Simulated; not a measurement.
# Quasiparticle gap of SbAsO3 (layers cut from the bulk crystal)

How far does one-shot GW move the PBEsol gap of SbAsO3 (layers cut from the bulk crystal)?

Main program and level: unnamed code; PBEsol, then G0W0 on it, plane waves, PAW.

### Step 1. Set-up

The cell holds 10 atoms: 2 As, 6 O and 2 Sb. Its edges and angles: a = 5.269 Å, b = 4.362 Å, c = 31.600 Å, α = 90.0°, β = 90.0°, γ = 85.9°. It derives from SbAsO3. Vacuum lies along c.

The structure was relaxed with PBEsol-D3(BJ). The runs that relaxed it are not among those shown. Spin-orbit coupling is left out unless a step names it. The Coulomb interaction is cut off across the vacuum.

### Step 2. The PBEsol band structure

Levels along a band path, at the cheap level, show where the edges lie and whether the meshes to come will hold them.

This step: DFT, PBEsol, plane waves, PAW; PAW set soft_1.

The input, input.yaml:

```yaml
crystal:
  lattice:
    - [5.2690735932, -0.0454339763, 0.0]
    - [0.3485253176, 4.3476423212, 0.0]
    - [0.0, 0.0, 31.6]
  atoms:
    - { symbol: As, position: [0.7388045423, 0.0364389266, 0.4339077343] }
    - { symbol: O, position: [0.823777598, 0.6308658995, 0.4359323412] }
    - { symbol: O, position: [0.0553872955, 0.0962318388, 0.4524020308] }
    - { symbol: Sb, position: [0.1809304909, 0.530873571, 0.4577152474] }
    - { symbol: O, position: [0.5621000733, 0.0798897641, 0.4826491518] }
    - { symbol: O, position: [0.0621000733, 0.5798897641, 0.5173508482] }
    - { symbol: Sb, position: [0.6809304909, 0.030873571, 0.5422847526] }
    - { symbol: O, position: [0.5553872955, 0.5962318388, 0.5475979692] }
    - { symbol: O, position: [0.323777598, 0.1308658995, 0.5640676588] }
    - { symbol: As, position: [0.2388045423, 0.5364389266, 0.5660922657] }
  periodic: [true, true, false]
kpoints:
  mp_grid: { grid: [4, 4, 1] }
  band_path:
    path: [[0, 0, 0], [0.5, 0, 0], [0.5, 0.5, 0], [0, 0.5, 0], [0, 0, 0]]
    npoints: 10
hamiltonian:
  xc: pbesol
  pseudopotentials: { kind: paw, paw: { folder: soft_1 }, xc_functional: pbe }
scf:
  occupations: { method: fermi_dirac, width: 0.02 }
  n_extra_bands: 7
output:
  eigenvalues: true
  write_density: true
  write_potential: true
  elf: true
  volumetric_format: npy
```

On the command line:

```
dft run input.yaml --threads 4 --pin off --max-ram 17510MiB --backend cpu --events-out ev --progress --plain --runs-dir out
```

Numbers of over 12 decimals in the logs are rounded to 6 here.

The program printed:

```text
scf.n_extra_bands = 7 over 48 filled bands (N_el = 96.0): the run solves 55 bands
Engine: dft, aarch64-unknown-linux-gnu
Pseudopotentials: kind: paw
Pseudopotential: As, paw, valence charge 15, recommended cutoff 420 eV (normal), soft_1/As.paw
Pseudopotential: O, paw, valence charge 6, recommended cutoff 420 eV (normal), soft_1/O.paw
Pseudopotential: Sb, paw, valence charge 15, recommended cutoff 420 eV (normal), soft_1/Sb.paw
Functional definition: PBEsol
  exchange = pbesol_x
  correlation = pbesol_c
Crystal: 10 atoms, lattice volume = 724.395 Å³
Basis set: ecut = 420 eV, 14147 PW (Γ)
Bands: 55, of which v1, the nominal top of the filled ones, is band 48 counted from 1 (47 counted from 0)
Symmetry: 2 space group operations
Space group: Pc (ITA 7), of the structure as read, at distance tolerance 9.0e-5 Å
k-points: 10 of 16 (time reversal used)
Non-local potential: As, projectors of the file, l = 0: 2, l = 1: 2, l = 2: 3, l = 3: 1
Non-local potential: O, projectors of the file, l = 0: 2, l = 1: 2, l = 2: 1
Non-local potential: Sb, projectors of the file, l = 0: 2, l = 1: 2, l = 2: 2, l = 3: 1
PAW form: soft (Blöchl's): semilocal exchange-correlation on the pseudo side does not see the compensation charge
PAW frozen core: As, regenerated for the run's functional, and the local potential with it (the file was generated under x = pbe(κ = 0.804, μ = 0.219515), c = pbe(β = 0.066725))
PAW frozen core: O, regenerated for the run's functional, and the local potential with it (the file was generated under x = pbe(κ = 0.804, μ = 0.219515), c = pbe(β = 0.066725))
PAW frozen core: Sb, regenerated for the run's functional, and the local potential with it (the file was generated under x = pbe(κ = 0.804, μ = 0.219515), c = pbe(β = 0.066725))
PAW one-centre angular grid: As, 590 points (default); XC on 64 Gauss nodes
PAW one-centre angular grid: O, 110 points (default); XC on 64 Gauss nodes
PAW one-centre angular grid: Sb, 590 points (default); XC on 64 Gauss nodes
Initial density: superposition of atomic densities (neutral atoms: chi_scale 0, normalization atom)
Initial wavefunctions: pseudopotential atomic-orbital guess
Functional: x = pbesol(κ = 0.804, μ = 0.123457), c = pbesol(β = 0.046)
SCF iter   1: F=—  HF=-25813.750434 eV  |F-HF|=—  |Δ(HF+E_count)|=         —  Δρ=6.60e-2  dr2=3.34e1  ethr=3.10e-3  ⟨swp⟩=10.1  Hψ=2678  notcnv=0
preconditioner: auto → Resta (q_TF=auto, 1.948 Å⁻¹)  ε∞=1.6  [insulator: Δε(μ)=4.574 eV  Ē_g=13.268 eV  σ=0.020 eV  W_gap=1.00  n_scr=90 (ndim 8)  ℏωp=10.3 eV  f_vac=0.754  D(μ)=0.00/eV (n_scr^D=0)  ε∞_Penn≈1.6  vacuum switching on, ρ_ref=1.3e-2 e/Å³]
SCF iter   2: F=—  HF=-25806.855438 eV  |F-HF|=—  |Δ(HF+E_count)|=    6.89e0  Δρ=4.34e-2  dr2=8.66e0  ethr=3.10e-3  ⟨swp⟩=6.0  Hψ=1679  notcnv=0  defer=18
SCF iter   3: F=—  HF=-25804.906370 eV  |F-HF|=—  |Δ(HF+E_count)|=    1.95e0  Δρ=1.06e-2  dr2=4.98e-1  ethr=3.10e-3  ⟨swp⟩=3.5  Hψ=1018  notcnv=0  defer=22
SCF iter   4: F=—  HF=-25804.871004 eV  |F-HF|=—  |Δ(HF+E_count)|=   3.54e-2  Δρ=5.84e-3  dr2=3.33e-1  ethr=5.19e-4  ⟨swp⟩=4.9  Hψ=1102  notcnv=0  defer=22
SCF iter   5: F=—  HF=-25804.813596 eV  |F-HF|=—  |Δ(HF+E_count)|=   5.74e-2  Δρ=1.67e-3  dr2=1.98e-2  ethr=3.47e-4  ⟨swp⟩=3.5  Hψ=927  notcnv=0  defer=22
SCF iter   6: F=—  HF=-25804.810868 eV  |F-HF|=—  |Δ(HF+E_count)|=   2.73e-3  Δρ=5.40e-4  dr2=1.23e-3  ethr=2.07e-5  ⟨swp⟩=2.7  Hψ=1004  notcnv=0  defer=22
SCF iter   7: F=—  HF=-25804.811360 eV  |F-HF|=—  |Δ(HF+E_count)|=   4.92e-4  Δρ=4.59e-4  dr2=1.57e-3  ethr=1.28e-6  ⟨swp⟩=2.9  Hψ=1217  notcnv=0  defer=22
SCF iter   8: F=—  HF=-25804.811050 eV  |F-HF|=—  |Δ(HF+E_count)|=   3.10e-4  Δρ=1.74e-4  dr2=2.34e-4  ethr=1.28e-6  ⟨swp⟩=2.6  Hψ=815  notcnv=0  defer=22
SCF iter   9: F=—  HF=-25804.810988 eV  |F-HF|=—  |Δ(HF+E_count)|=   6.17e-5  Δρ=3.50e-5  dr2=7.21e-6  ethr=2.44e-7  ⟨swp⟩=3.1  Hψ=997  notcnv=0  defer=22
SCF iter  10: F=—  HF=-25804.811092 eV  |F-HF|=—  |Δ(HF+E_count)|=   1.04e-4  Δρ=9.54e-6  dr2=4.88e-7  ethr=7.52e-9  ⟨swp⟩=3.1  Hψ=1148  notcnv=0  defer=22
SCF iter  11: F=-25804.811093 eV  HF=-25804.811093 eV  |F-HF|=2.41e-8  |Δ(HF+E_count)|=   3.29e-7  Δρ=2.10e-6  dr2=1.86e-8  ethr=1.04e-10  ⟨swp⟩=18.2  Hψ=2585  notcnv=0
SCF 1 converged in 11 iterations: F = -25804.811093 eV  dr2 = 1.86e-8
  greatest PAW one-centre occupation: 1.000 electrons in one spin orbital (limit 2), on the As atom at site 9 (counted from 0), in its partial waves of l = 2
NSCF: frozen V_eff on 41 k-points
WARN: The output density's exchange-correlation potential varies sharply where the density is thin. Do not read a vacuum level from v_tot or v_xc, or from such a field of the output density. On a cell that repeats whose density bears no net charge and no dipole along the vacuum's axis use v_es (v_loc + v_h of the components); under efield.dipole_correction with no amplitude use v_es + v_field, which holds any externa [...]
SCF converged after 11 iterations
Free energy (F): -25804.811093 eV
Harris-Foulkes:  -25804.811093 eV  (|F-HF|=2.41e-8)
Internal energy: -25804.811093 eV  (E = F + TS)
E sigma→0 (E₀):  -25804.811093 eV
Fermi energy:    -4.021509 eV
--- Per-component energies (eV) ---
  E_band       = -2194.836305
  E_kinetic    = 1527.361133
  E_local      = -225853.061033  (includes V_loc(G=0)·N_el)
  E_nonlocal   = 318.430162
  E_hartree    = 111939.374862
  E_xc         = -758.753631
  E_vxc        = -870.594670  (∫ρ·V_xc dr)
  E_paw        = -13817.064672  (= ΣΔE_a)
  E_vpaw       = -1195.717130  (= ΣTr[D̂ρ^β])
  E_aug_tail   = 0.004829  (compensation charges beyond the density's cutoff)
  E_ewald      = 100836.088960
  E_core_change = 2.808298  (= ΣΔE_core)
  E_smearing   = -0.000000  (= −TS)
  E_closure    = -0.000000  (closes the sum)
  Σ components = -25804.811093   (vs F -25804.811093, Δ=0.00e0)
--- Band table (eV; the first three rows and the last of 10) ---
  k-point 0: bands = [... 44 lower, -6.9843, -6.6756, -6.0111, -5.9971, -1.7112 (-1.7112°), -1.5595 (-1.5595°), -1.1553 (-1.1554°), -0.7379 (-0.7382°), ... 3 higher]
  k-point 1: bands = [... 44 lower, -6.6968, -6.5535, -6.2044, -6.1925, -1.5834, -1.5555, -1.0440 (-1.0440°), -0.8052 (-0.8052°), ... 3 higher]
  k-point 2: bands = [... 44 lower, -6.5958, -6.5958, -6.1643, -6.1643, -1.8378, -1.8378, -0.8056, -0.8056, ... 3 higher]
  k-point 9: bands = [... 44 lower, -6.8390, -6.3799, -6.2607, -6.0426, -2.0757, -1.8139, -1.1812, -1.0699, ... 3 higher]
  ° read free of the cell's end (the report's vacuum.weakly_bound_levels)
```

Wall time 33 s (4 threads of Arm Neoverse V2, shared host); peak memory 1.7 GiB.

Reading the cycles: dr2 is the Hartree energy of the density residual (eV), the measure of convergence; HF is the Harris–Foulkes estimate of the energy, which meets the free energy F at convergence.

This step gave:

| Quantity | Value |
| --- | --- |
| filled bands | 48 |
| gap | 3.871 eV |
| valence top at | k = (0.500, 0.350, 0.000) |
| conduction bottom at | k = (0.500, 0.400, 0.000) |
| least direct gap | 3.893 eV |
| cell height | 31.60 Å |
| thickness between outer atoms | 4.177 Å |
| ionisation potential (top face) | 5.970 eV |
| electron affinity (top face) | 2.099 eV |

The gap is indirect, with the least direct gap 0.02 eV higher.

Electronic bands along the path, in eV, zero at the top of the highest nominally filled band:

```
  point  band 45  band 46  band 47  band 48  band 49  band 50  band 51  band 52
      Γ    -1.01    -0.71    -0.04    -0.03     4.26     4.41     4.82     5.23
halfway    -1.02    -0.44    -0.14    -0.07     4.14     4.43     4.97     5.03
      X    -0.72    -0.72    -0.03    -0.03     4.29     4.29     4.86     4.86
halfway    -0.59    -0.40    -0.15    -0.04     4.14     4.28     4.50     4.70
      S    -0.87    -0.41    -0.29    -0.07     3.89     4.16     4.79     4.90
halfway    -0.77    -0.46    -0.24    -0.15     3.98     4.03     4.89     4.92
      Y    -0.63    -0.63    -0.19    -0.19     4.13     4.13     5.16     5.16
halfway    -0.73    -0.58    -0.23    -0.22     4.39     4.41     4.93     5.17
      Γ    -1.01    -0.71    -0.04    -0.03     4.26     4.41     4.82     5.23
```

ELF in the ca plane at fractional y = 0.036, with atoms of As and O and Sb within 0.2 Å of it. It is the smooth field of the valence electrons, not physical close to the nuclei.

Ten even steps from '0' (0.00) to '9' (0.95), each cell a mean:
```
00000000000000001123577752003677641000000000
00000000000000124665445410025667887300000000
00000000000001368885213211134334688620000000
00000000000002479985113455432101577510000000
00000000000002589997424777742001454200000000
00000000000002589999744766752112321000000000
00000000000001368998633777852223332100000000
00000000000000123454212688731246775310000000
00000000000000000000000245410478887520000000
00000000000000000000010000001588887520000000
00000000000000000002455420000478886310000000
00000000000000000024788863000146653100000000
00000000000000000025887885000001110000000000
00000000000000000013776884000111000000000000
```
Columns run along c (16.0 Å, from fractional 0.20 to 0.71 of the cell), rows up along a (5.3 Å). Atoms in or near the plane, at fractional coordinates: As at (0.43, 0.74), O at (0.48, 0.56), Sb at (0.54, 0.68).

Valence density in the ca plane at fractional y = 0.036, with atoms of As and O and Sb within 0.2 Å of it. It is the smooth field of the valence electrons, not physical close to the nuclei.

Values in e/Å³, 8 rows by 16 columns, each cell a mean:
```
 0  0  0  0  0  0  0  0  1  0  0  0  0  0  0  0
 0  0  0  0  0  0  0  3 11  0  0  3  1  0  0  0
 0  0  0  0  0  0  0  2  9  2  1 10  2  0  0  0
 0  0  0  0  0  0  0  0  0  4  1  2  1  0  0  0
 0  0  0  0  0  0  0  0  0  1  0  1  1  0  0  0
 0  0  0  0  0  0  0  0  0  0  0  1  2  0  0  0
 0  0  0  0  0  0  0  0  1  1  0  0  0  0  0  0
 0  0  0  0  0  0  0  0  3  1  0  0  0  0  0  0
```
Columns run along c (16.0 Å, from fractional 0.18 to 0.69 of the cell), rows up along a (5.3 Å). Atoms in or near the plane, at fractional coordinates: As at (0.43, 0.74), O at (0.48, 0.56), Sb at (0.54, 0.68).

### Step 3. The quasiparticle correction

Now the one-shot GW correction: screening in the RPA, then the self-energy of the levels asked for. This step takes PAW set soft_1 files.

This step: G0W0 on PBEsol, plane waves, PAW; PAW set soft_1.

input.yaml, the sections that differ from step 2:

```yaml
kpoints:
  mp_grid: { grid: [2, 4, 1] }
scf:
  occupations: { method: fixed }
  convergence: { dr2_threshold: 1.0e-10 }
gw:
  n_empty_bands: 581
  ecut_chi: 50.0
  qp_bands: [v3, c3]
  qp_kpoints: band_edges
  screening: { model: contour_deformation }
# crystal, hamiltonian: as in step 2
# output: removed
```

The program printed:

```text
[...]
Crystal: 10 atoms, lattice volume = 724.395 Å³
Basis set: ecut = 420 eV, 14147 PW (Γ)
Bands: 58, of which v1, the nominal top of the filled ones, is band 48 counted from 1 (47 counted from 0)
Symmetry: 2 space group operations
[...]
k-points: 6 of 8 (time reversal used)
[...]
SCF iter   1: F=—  HF=-25813.748534 eV  |F-HF|=—  |Δ(HF+E_count)|=         —  Δρ=6.61e-2  dr2=3.35e1  ethr=3.10e-3  ⟨swp⟩=6.7  Hψ=1415  notcnv=0  defer=48
[...]
SCF iter  15: F=-25804.811313 eV  HF=-25804.811313 eV  |F-HF|=1.35e-10  |Δ(HF+E_count)|=  9.82e-11  Δρ=3.46e-8  dr2=5.98e-12  ethr=1.00e-12  ⟨swp⟩=2.3  Hψ=836  notcnv=0
SCF 1 converged in 15 iterations: F = -25804.811313 eV  dr2 = 5.98e-12
[...]
NSCF: frozen V_eff on 6 k-points
G₀W₀ screening: q 1/6
[... further progress lines ...]
[...]
SCF converged after 15 iterations
Free energy (F): -25804.811313 eV
[...]
Internal energy: -25804.811313 eV  (E = F + TS)
E sigma→0 (E₀):  -25804.811313 eV
Fermi energy:    -5.996047 eV
[...]
--- Band table (eV; the first three rows and the last of 6) ---
  k-point 0: bands = [... 44 lower, -6.9848, -6.6750, -6.0113, -5.9960, -1.7101 (-1.7101°), -1.5588 (-1.5588°), -1.1541 (-1.1542°), -0.7371 (-0.7374°), ... 6 higher]
  k-point 1: bands = [... 44 lower, -6.6956, -6.5517, -6.2038, -6.1925, -1.5820, -1.5546, -1.0428 (-1.0428°), -0.8035 (-0.8035°), ... 6 higher]
  k-point 2: bands = [... 44 lower, -6.5958, -6.5958, -6.1632, -6.1632, -1.8366, -1.8366, -0.8044, -0.8044, ... 6 higher]
  k-point 5: bands = [... 44 lower, -6.8410, -6.3791, -6.2603, -6.0406, -2.0747, -1.8121, -1.1810, -1.0691, ... 6 higher]
  ° read free of the cell's end (the report's vacuum.weakly_bound_levels)
  °? not known for the slab's own: over its row's bound_up_to_ev there, or no deeper under its free states than its continued_xc_part_ev in size
--- G₀W₀: contour deformation, 5 samples at zero and on the imaginary axis and 1 off it, 8 q-points, 581 empty bands' worth ---
  eigenvalues of the whole cell's RPA ε∞ on this k-mesh (on a slab, of 1 + 4πα/V) = 1.1631, 1.6909, 1.8711; static W/v taken at q = 0 is 0.695525
  bands read: the sum over 629 bands ends inside a degenerate multiplet in 2 slots, whose members it reads at an even weight; the widest, k=2: bands 629 to 630 (counted from 1) at 1/2 each
  gw.qp_kpoints: band_edges: 6 of 6 stored k-points solved, in 1 pass; an edge of the gap read off the rows below is read off those points alone
    ik  band        ε_KS         Σx   Σc(E_QP)       V_xc       Z   E_QP_lin       E_QP  E_QP is
     0    46     -6.6750   -22.3800     3.1805   -18.4669  0.7680    -7.4168    -7.4075  root
     0    47     -6.0113   -21.3450     2.6345   -17.9901  0.7785    -6.7395    -6.7316  root
     0    48     -5.9960   -22.7092     3.1068   -18.8830  0.7716    -6.7237    -6.7154  root
     0    49     -1.7101    -8.5904    -2.7974   -12.5992  0.8167    -0.4775    -0.4988  root
     0    50     -1.5588    -9.3823    -3.1376   -13.9151  0.8081    -0.1329    -0.1637  root
     0    51     -1.1541    -7.1332    -2.5350   -10.7796  0.8353    -0.0257    -0.0427  root
     1    46     -6.5517   -22.2566     3.2736   -18.2038  0.7673    -7.3415    -7.3309  root
     1    47     -6.2038   -22.9787     3.3002   -18.9485  0.7679    -6.9426    -6.9337  root
     1    48     -6.1925   -22.1040     3.0061   -18.3736  0.7727    -6.9252    -6.9168  root
     1    49     -1.5820    -9.0961    -2.8016   -13.1120  0.8137    -0.3459    -0.3677  root
     1    50     -1.5546    -9.5284    -3.1129   -14.0255  0.8076    -0.1404    -0.1705  root
     1    51     -1.0428    -8.4436    -3.0007   -12.7473  0.8195     0.2859     0.2600  root
     2    46     -6.5958   -23.3069     3.6264   -18.8898  0.7612    -7.3978    -7.3864  root
     2    47     -6.1632   -22.0573     3.0438   -18.2748  0.7727    -6.9106    -6.9019  root
     2    48     -6.1632   -22.0573     3.0438   -18.2748  0.7727    -6.9106    -6.9019  root
     2    49     -1.8366    -9.7443    -2.9584   -14.0074  0.8112    -0.5074    -0.5319  root
     2    50     -1.8366    -9.7443    -2.9584   -14.0074  0.8112    -0.5074    -0.5319  root
     2    51     -0.8044   -10.0029    -3.2690   -14.7071  0.8051     0.6658     0.6308  root
     3    46     -6.6894   -23.0918     3.5298   -18.7791  0.7612    -7.4836    -7.4723  root
     3    47     -5.9962   -22.3087     2.9345   -18.6897  0.7744    -6.6879    -6.6807  root
     3    48     -5.9962   -22.3087     2.9345   -18.6897  0.7744    -6.6879    -6.6807  root
     3    49     -1.6800    -9.3405    -3.0281   -13.6941  0.8111    -0.3279    -0.3545  root
     3    50     -1.6800    -9.3405    -3.0281   -13.6941  0.8111    -0.3279    -0.3545  root
     3    51     -1.1140    -8.3435    -3.0219   -12.6522  0.8133     0.1992     0.1728  root
     4    46     -6.3722   -22.6448     3.3248   -18.5459  0.7672    -7.1566    -7.1463  root
     4    47     -6.1203   -22.0738     2.8870   -18.4967  0.7743    -6.8178    -6.8104  root
     4    48     -6.0117   -22.5477     2.9975   -18.8812  0.7731    -6.6876    -6.6807  root
     4    49     -1.8332    -9.6522    -2.9625   -13.9318  0.8103    -0.4909    -0.5162  root
     4    50     -1.6921    -9.2226    -3.0069   -13.5263  0.8116    -0.3702    -0.3954  root
     4    51     -1.4720    -9.7962    -3.0486   -14.1892  0.8095    -0.1006    -0.1277  root
     5    46     -6.3791   -22.0585     3.2364   -18.0062  0.7683    -7.2067    -7.1951  root
     5    47     -6.2603   -20.8432     2.5644   -17.5457  0.7786    -7.0018    -6.9934  root
     5    48     -6.0406   -21.8475     2.8550   -18.3065  0.7752    -6.7338    -6.7266  root
     5    49     -2.0747   -10.0197    -2.8748   -14.1729  0.8108    -0.7737    -0.7965  root
     5    50     -1.8121   -10.0294    -2.8262   -14.1254  0.8094    -0.5194    -0.5424  root
     5    51     -1.1810   -10.5907    -3.0946   -15.1293  0.8066     0.2951     0.2630  root
```

The job ended after 6.4 min (4 threads; peak memory 9.9 GiB).

This step gave:

```
bands summed                                 : 629
plane waves in the screening matrix          : 577
q-points in the mesh                         : 8
G0W0 gap on the mesh                         : 5.884 eV
k of the valence top                         : -0.5, 0, 0
k of the conduction bottom                   : -0.5, -0.5, 0
starting gap on the mesh                     : 3.921 eV
Z at the valence top                         : 0.7744
Z at the conduction bottom                   : 0.8108
least direct G0W0 gap on the computed points : 5.930 eV
```

The gap on the mesh goes from 3.92 eV to 5.88 eV, a correction of +1.96 eV. Between the two edge states, bare exchange in place of the xc potential would open the gap by 7.77 eV, and correlation takes back 5.81 eV. The start differs from the 3.87 eV found before because this mesh misses an edge.

Limits: finite bands, cutoff and mesh; coarse mesh for a sheet; no spin-orbit coupling. v1 is the top filled band, c1 the lowest empty one. The levels before and after the correction (eV, zero at the valence-band top of each column):

|  | conduction bottom | valence top |
| --- | --- | --- |
| Kohn-Sham | 3.92 | 0.00 |
| G0W0 | 5.88 | 0.00 |

|  | level | occupation | energy (eV) |
| --- | --- | --- | --- |
| Kohn-Sham | (-0.5 0 0) v3 | 2 | -0.693 |
| Kohn-Sham | (-0.5 0 0) v2-v1 | 2 | 0.000 |
| Kohn-Sham | (-0.5 0 0) c1-c2 | 0 | 4.316 |
| Kohn-Sham | (-0.5 0 0) c3 | 0 | 4.882 |
| Kohn-Sham | (-0.5 -0.5 0) v3 | 2 | -0.383 |
| Kohn-Sham | (-0.5 -0.5 0) v2 | 2 | -0.264 |
| Kohn-Sham | (-0.5 -0.5 0) v1 | 2 | -0.045 |
| Kohn-Sham | (-0.5 -0.5 0) c1 | 0 | 3.921 |
| Kohn-Sham | (-0.5 -0.5 0) c2 | 0 | 4.184 |
| Kohn-Sham | (-0.5 -0.5 0) c3 | 0 | 4.815 |
| G0W0 | (-0.5 0 0) v3 | 2 | -0.792 |
| G0W0 | (-0.5 0 0) v2-v1 | 2 | 0.000 |
| G0W0 | (-0.5 0 0) c1-c2 | 0 | 6.326 |
| G0W0 | (-0.5 0 0) c3 | 0 | 6.853 |
| G0W0 | (-0.5 -0.5 0) v3 | 2 | -0.514 |
| G0W0 | (-0.5 -0.5 0) v2 | 2 | -0.313 |
| G0W0 | (-0.5 -0.5 0) v1 | 2 | -0.046 |
| G0W0 | (-0.5 -0.5 0) c1 | 0 | 5.884 |
| G0W0 | (-0.5 -0.5 0) c2 | 0 | 6.138 |
| G0W0 | (-0.5 -0.5 0) c3 | 0 | 6.944 |

How the two edges are built up, in eV (the quasiparticle level is the starting level plus Σx plus Σc less Vxc):

| run | edge | start | Σx | Σc | Vxc | Z | QP |
| --- | --- | --- | --- | --- | --- | --- | --- |
| G0W0 | valence top | -6.00 | -22.31 | 2.93 | -18.69 | 0.77 | -6.68 |
| G0W0 | conduction bottom | -2.07 | -10.02 | -2.87 | -14.17 | 0.81 | -0.80 |

The mesh misses an edge: the PBEsol gap is 3.92 eV on it and 3.87 eV over path and its own mesh together. Taking the shift of +1.96 eV as rigid gives 5.83 eV for the zone.

(Part 1 of 2 ends here.)

[Paths, hosts, dates, memory and timing lines, banners, echoed tables and standing remarks are left out of the program output.]

[Logs are printed without paths, hosts, clocks, repeated set-up lines and the standing remarks that a program may print on its own settings, such as how far it seeks lower states.]

[Runs of the session that timed out or met a known fault of the program may be left out.]

[Cells called generated may have been cut or substituted from an entry of the Crystallography Open Database or the Materials Project.]

[Hosts, paths, dates, database ids (printed as entryN), source tags and the programs' standing remarks are cut or masked in the printed files.]
